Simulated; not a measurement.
## Bi2Te3 (Tellurobismuthite): G0W0 against the exchange fraction of its start

How do the start's gap and the G0W0 gap of Bi2Te3 (Tellurobismuthite) follow the exact-exchange fraction?

Program: an electronic-structure code. Level of theory: G0W0 on a series of starts, plane waves, PAW. Results are calculated unless marked as measured.

**What was measured.**

- Gap 175 ± 10 meV: direct gap in the mirror planes; Landau level spectroscopy, quoted from earlier work; film (quoted in “Electronic band structure of Sb2Te3”, 2023, arxiv:2312.07402).

- Gap 0.14 eV: indirect optical gap from Tauc plot; FTIR optical absorption; 300 K; ceramic (individual Bi2Te3) (“Metavalently bonded tellurides: the essence of improved thermoelectric performance in elemental Te”, 2024, pmc:11014947).

- Gap 0.17 eV: experimental band gap; bulk crystal (literature value for pristine bulk) (quoted in “Vacancy and Antisite-Induced Ferromagnetism in Liquid-Phase Exfoliated Bi2Te3”, 2024, arxiv:2412.10539).

- Gap 145 meV: indirect bulk gap, separation between bulk valence band and bulk conduction band from ARPES; ARPES (He I, 21.2 eV); 300 K; film (10 quintuple layer MBE film, air-exposed for 5 min so that the conduction band is occupied) on BaF2 (111) (“Intrinsic conduction through topological surface states of insulating Bi2Te3 epitaxial thin films”, 2014, arxiv:1410.1356).

- Gap 130 meV: fundamental gap, lower end of quoted experimental range; earlier experiments; bulk crystal (quoted in “Bulk Band Structure of Bi2Te3”, 2014, arxiv:1403.3050).

This is a selection; 1 further report is not listed.

This is a report of a sequence of runs, with most program output left out.

## 1. Starting point

The structure is trigonal, space group R-3m (No. 166). The conventional cell has a = 4.386 Å, b = 4.386 Å, c = 30.497 Å, α = 90.00°, β = 90.00°, γ = 120.00°. Nearest to Bi lie 6 Te at 3.07 to 3.25 Å. Nearest to Te lie 6 Bi at 3.25 Å. Te has 3 Bi at 3.07 Å nearest. Farther neighbours and most contacts between anions are not listed.

The cell and positions come from the Crystallography Open Database and are kept as given unless a step says otherwise. Spin-orbit coupling is left out unless a step names it.

## 2. Start PBE

G0W0 replaces the xc potential by the self-energy, built once from these orbitals. Only a window of levels is corrected, while the sums run over the empty bands that the input names. This step takes PAW set soft_1 files.

This step: G0W0 on PBE, plane waves, PAW; PAW set soft_1.

input.yaml

```yaml
crystal:
  lattice:
    - [2.193, 1.2661291403, 10.1656666667]
    - [-2.193, 1.2661291403, 10.1656666667]
    - [0.0, -2.5322582807, 10.1656666667]
  atoms:
    - { symbol: Bi, position: [0.4, 0.4, 0.4] }
    - { symbol: Bi, position: [0.6, 0.6, 0.6] }
    - { symbol: Te, position: [0.0, 0.0, 0.0] }
    - { symbol: Te, position: [0.2095, 0.2095, 0.2095] }
    - { symbol: Te, position: [0.7905, 0.7905, 0.7905] }
kpoints:
  mp_grid: { grid: [4, 4, 4] }
hamiltonian:
  xc: pbe
  pseudopotentials: { kind: paw, paw: { folder: soft_1 } }
scf:
  occupations: { method: fixed }
gw:
  n_empty_bands: 706
  ecut_chi: 150.0
  qp_bands: [v2, c2]
  qp_kpoints: band_edges
  screening: { model: contour_deformation }
```

Run with:

```console
> dft run input.yaml --threads 3 --pin off --max-ram 92160MiB --backend cuda --events-out ev --progress --plain --runs-dir out --devices 1 --max-vram 13GiB
```

Elapsed: 79 s, on 1 × NVIDIA H100 80GB HBM3 (shared by 6 runs) with 3 threads of AMD EPYC 7R13 (Zen 3), shared host; peak memory 2.8 GiB; 2.2 min of CPU time.

Numbers from this step:

| Property | Result |
| --- | --- |
| bands summed | 745 |
| RPA ε∞ on this mesh (eigenvalues) | 47.19, 47.19, 53.82 |
| plane waves in the screening matrix | 729 |
| q-points in the mesh | 64 |
| G0W0 gap on the mesh | 0.5008 eV |
| k of the valence top | 0, 0, 0 |
| k of the conduction bottom | 0, 0, 0 |
| starting gap on the mesh | 0.2997 eV |
| Z at the valence top | 0.7524 |
| Z at the conduction bottom | 0.7702 |
| least direct G0W0 gap on the computed points | 0.5008 eV |

The gap on the mesh goes from 0.30 eV to 0.50 eV, a correction of +0.20 eV. Between the two edge states, bare exchange in place of the xc potential would open the gap by 3.07 eV, and correlation takes back 2.87 eV.

## 3. Start PBE with 10 % screened exact exchange

The share of exact exchange in the start is moved, to follow start and result together. These starts are built on PBE, whatever the semilocal base run was.

This step: G0W0 on PBE, screened, (fraction 0.1, omega 0.2078 1/A), plane waves, PAW; PAW set soft_1.

Edit input.yaml of step 2 so:

```diff
@@ -14,3 +14,6 @@
 hamiltonian:
-  xc: pbe
+  xc:
+    exchange: pbe
+    correlation: pbe
+    exx: { coeff: 0.1, omega: 0.2078 }
   pseudopotentials: { kind: paw, paw: { folder: soft_1 } }
```

Elapsed: 3 min, on 1 × NVIDIA H100 80GB HBM3 (shared by 6 runs) with 3 threads; peak memory 3.5 GiB.

Numbers from this step:

| Quantity | Value |
| --- | --- |
| bands summed | 745 |
| RPA ε∞ on this mesh (eigenvalues) | 36.91, 38.78, 38.78 |
| plane waves in the screening matrix | 729 |
| q-points in the mesh | 64 |
| G0W0 gap on the mesh | 0.5541 eV |
| k of the valence top | 0, 0, 0 |
| k of the conduction bottom | 0, 0, 0 |
| starting gap on the mesh | 0.4249 eV |
| Z at the valence top | 0.7605 |
| Z at the conduction bottom | 0.7771 |
| least direct G0W0 gap on the computed points | 0.5541 eV |

Against the run with 4×4×4 mesh, 706 empty bands, screening to 150 eV, PAW set soft_1 files on PBE, the gap moves by +0.05 eV, while the start moved by +0.13 eV.

## 4. Start PBE with 20 % screened exact exchange

This step: G0W0 on PBE, screened, (fraction 0.2, omega 0.2078 1/A), plane waves, PAW; PAW set soft_1.

Edit input.yaml of step 3 so:

```diff
@@ -17,3 +17,3 @@
     correlation: pbe
-    exx: { coeff: 0.1, omega: 0.2078 }
+    exx: { coeff: 0.2, omega: 0.2078 }
   pseudopotentials: { kind: paw, paw: { folder: soft_1 } }
```

It took 3.8 min on 1 × NVIDIA H100 80GB HBM3 (shared by 6 runs) with 3 threads; peak memory 3.5 GiB; 5.1 min of CPU time.

This step gave:

| Quantity | Value |
| --- | --- |
| bands summed | 745 |
| RPA ε∞ on this mesh (eigenvalues) | 28.54, 32.39, 32.39 |
| plane waves in the screening matrix | 729 |
| G0W0 gap on the mesh | 0.6048 eV |
| k of the valence top | 0, 0, 0 |
| k of the conduction bottom | 0, 0, 0 |
| starting gap on the mesh | 0.5667 eV |
| least direct G0W0 gap on the computed points | 0.6048 eV |

Against the run with 4×4×4 mesh, 706 empty bands, screening to 150 eV, PAW set soft_1 files on PBE with 10 % screened exact exchange, the gap moves by +0.05 eV, while the start moved by +0.14 eV.

## 5. Start PBE with 30 % screened exact exchange

This step: G0W0 on PBE, screened, (fraction 0.3, omega 0.2078 1/A), plane waves, PAW; PAW set soft_1.

Edit input.yaml of step 4 so:

```diff
@@ -17,3 +17,3 @@
     correlation: pbe
-    exx: { coeff: 0.2, omega: 0.2078 }
+    exx: { coeff: 0.3, omega: 0.2078 }
   pseudopotentials: { kind: paw, paw: { folder: soft_1 } }
```

It took 3 min on 1 × NVIDIA H100 80GB HBM3 (shared by 6 runs) with 3 threads; peak memory 3.4 GiB; 3.9 min of CPU time.

Numbers from this step:

```yaml
bands_summed: 745
rpa_eps_infinity_on_this_mesh_eigenvalues: 23.38, 27.43, 27.43
plane_waves_in_the_screening_matrix: 729
g0w0_gap_on_the_mesh: 0.6608 eV
k_of_the_valence_top: 0, 0, 0
k_of_the_conduction_bottom: 0, 0, 0
starting_gap_on_the_mesh: 0.7245 eV
least_direct_g0w0_gap_on_the_computed_points: 0.6608 eV
```

Against the run with 4×4×4 mesh, 706 empty bands, screening to 150 eV, PAW set soft_1 files on PBE with 20 % screened exact exchange, the gap moves by +0.06 eV, while the start moved by +0.16 eV.

## 6. Start PBE with 60 % screened exact exchange

This step: G0W0 on PBE, screened, (fraction 0.6, omega 0.2078 1/A), plane waves, PAW; PAW set soft_1.

Edit input.yaml of step 5 so:

```diff
@@ -17,3 +17,3 @@
     correlation: pbe
-    exx: { coeff: 0.3, omega: 0.2078 }
+    exx: { coeff: 0.6, omega: 0.2078 }
   pseudopotentials: { kind: paw, paw: { folder: soft_1 } }
```

Run time: 3.4 min. Hardware: 1 × NVIDIA H100 80GB HBM3 (shared by 6 runs) with 3 threads; peak memory 3.4 GiB; 4.7 min of CPU time.

This step gave:

```
bands summed                                 : 745
RPA ε∞ on this mesh (eigenvalues)            : 15.02, 17.87, 17.87
plane waves in the screening matrix          : 729
G0W0 gap on the mesh                         : 0.8527 eV
k of the valence top                         : 0, 0, 0
k of the conduction bottom                   : 0, 0, 0
starting gap on the mesh                     : 1.286 eV
least direct G0W0 gap on the computed points : 0.8527 eV
```

Against the run with 4×4×4 mesh, 706 empty bands, screening to 150 eV, PAW set soft_1 files on PBE with 30 % screened exact exchange, the gap moves by +0.19 eV, while the start moved by +0.56 eV.

## 7. Start PBE with 75 % screened exact exchange

This step: G0W0 on PBE, screened, (fraction 0.75, omega 0.2078 1/A), plane waves, PAW; PAW set soft_1.

Edit input.yaml of step 6 so:

```diff
@@ -17,3 +17,3 @@
     correlation: pbe
-    exx: { coeff: 0.6, omega: 0.2078 }
+    exx: { coeff: 0.75, omega: 0.2078 }
   pseudopotentials: { kind: paw, paw: { folder: soft_1 } }
```

The job ended after 5 min (1 × NVIDIA H100 80GB HBM3 (shared by 6 runs) with 3 threads; peak memory 3.4 GiB; 7.3 min of CPU time).

This step gave:

- bands summed: 745
- RPA ε∞ on this mesh (eigenvalues): 12.63, 14.90, 14.90
- plane waves in the screening matrix: 729
- G0W0 gap on the mesh: 0.9599 eV
- k of the valence top: 0, 0, 0
- k of the conduction bottom: 0, 0, 0
- starting gap on the mesh: 1.610 eV
- least direct G0W0 gap on the computed points: 0.9599 eV

Against the run with 4×4×4 mesh, 706 empty bands, screening to 150 eV, PAW set soft_1 files on PBE with 60 % screened exact exchange, the gap moves by +0.11 eV, while the start moved by +0.32 eV.

## 8. The series

All with 4×4×4 mesh, 706 empty bands, screening to 150 eV, PAW set soft_1 files. The hybrids mix exact exchange into PBE, at short range alone; the row at zero is PBE. Times are wall times on 1 × NVIDIA H100 80GB HBM3 (shared by 6 runs) with 3 threads of AMD EPYC 7R13 (Zen 3), shared host, good to a factor of about two.

| exact-exchange fraction | starting gap (eV) | G0W0 gap (eV) | shift (eV) | mean RPA ε∞ | time |
| --- | --- | --- | --- | --- | --- |
| 0 | 0.30 | 0.50 | +0.20 | 49.40 | 79 s |
| 0.1 | 0.42 | 0.55 | +0.13 | 38.16 | 3 min |
| 0.2 | 0.57 | 0.60 | +0.04 | 31.11 | 3.8 min |
| 0.3 | 0.72 | 0.66 | −0.06 | 26.08 | 3 min |
| 0.6 | 1.29 | 0.85 | −0.43 | 16.92 | 3.4 min |
| 0.75 | 1.61 | 0.96 | −0.65 | 14.14 | 5 min |

How the two edges are built up, in eV (the quasiparticle level is the starting level plus Σx plus Σc less Vxc):

| run | edge | start | Σx | Σc | Vxc | Z | QP |
| --- | --- | --- | --- | --- | --- | --- | --- |
| PBE | valence top | 9.32 | -14.61 | -0.08 | -14.34 | 0.75 | 8.96 |
| PBE | conduction bottom | 9.62 | -10.04 | -2.96 | -12.84 | 0.77 | 9.46 |
| PBE with 75 % screened exact exchange | valence top | 8.49 | -15.01 | 0.24 | -15.05 | 0.81 | 8.76 |
| PBE with 75 % screened exact exchange | conduction bottom | 10.10 | -9.02 | -3.32 | -11.96 | 0.82 | 9.72 |

For a hybrid start, Vxc holds its share of exact exchange.

## 9. Results

| Item | Value |
| --- | --- |
| PBE | start 0.30 eV, G0W0 0.50 eV |
| PBE with 10 % screened exact exchange | start 0.42 eV, G0W0 0.55 eV |
| PBE with 20 % screened exact exchange | start 0.57 eV, G0W0 0.60 eV |
| PBE with 30 % screened exact exchange | start 0.72 eV, G0W0 0.66 eV |
| PBE with 60 % screened exact exchange | start 1.29 eV, G0W0 0.85 eV |
| PBE with 75 % screened exact exchange | start 1.61 eV, G0W0 0.96 eV |
| known limits | not at the basis limit; model gap, bands may invert with spin-orbit coupling; mesh may overstate the screening; no spin-orbit coupling |

In words: From 0 to 0.75 the starting gap changes by +1.31 eV and the G0W0 gap by +0.46 eV, while the mean ε∞ goes from 49.40 to 14.14. The correction changes sign near 0.24, where start and G0W0 agree at about 0.63 eV. Against experiment, by G0W0@PBE: the direct gap of 0.50 eV lies +0.33 eV from the measured 175 ± 10 meV (direct, quoted 2023); the gap of 0.50 eV lies +0.36 eV from the measured 0.14 eV (indirect, 300 K, 2024); the gap of 0.50 eV lies +0.33 eV from the measured 0.17 eV (kind not stated, quoted 2024); the gap of 0.50 eV lies +0.36 eV from the measured 145 meV (indirect, 300 K, on BaF2 (111), 2014); the gap of 0.50 eV lies +0.37 eV from the measured 130 meV (kind not stated, quoted 2014). An exciton line or allowed optical edge lies below the quasiparticle gap by the binding energy; a forbidden edge can push the onset above it. The fundamental gap at the top of the series is 0.96 eV. These are gaps on a coarse mesh. The calculation has static nuclei and no excitons; a measured gap holds zero-point and thermal motion, which mostly lowers it. With atoms this heavy the missing spin-orbit coupling can matter too. Bands and cutoff are finite, so the gap is not at the basis limit. The miss can reach some tenths of an eV and take either sign; the mesh is an error of its own. Where an edge is built on 6p states of lead, bismuth or thallium, scalar-relativistic gaps usually stand too wide, by a few tenths to over one eV. With atoms this heavy and so narrow a gap, spin-orbit coupling can invert the bands. These scalar-relativistic gaps are then model values, not to be set against experiment, and a spin-orbit change taken from DFT can't simply be added. For the PBE, PBE with 10 % screened exact exchange, PBE with 20 % screened exact exchange and PBE with 30 % screened exact exchange start: The RPA ε∞ on this mesh reaches over 25; with a narrow direct gap a coarse mesh can overstate it, and the correction is then too small.

[Paths, hosts, dates, memory and timing lines, banners, echoed tables and standing remarks are left out of the program output.]

[Logs are printed without paths, hosts, clocks, repeated set-up lines and the standing remarks that a program may print on its own settings, such as how far it seeks lower states.]

[Runs of the session that timed out or met a known fault of the program may be left out.]

[Cells called generated may have been cut or substituted from an entry of the Crystallography Open Database or the Materials Project.]

[Hosts, paths, dates, database ids (printed as entryN), source tags and the programs' standing remarks are cut or masked in the printed files.]
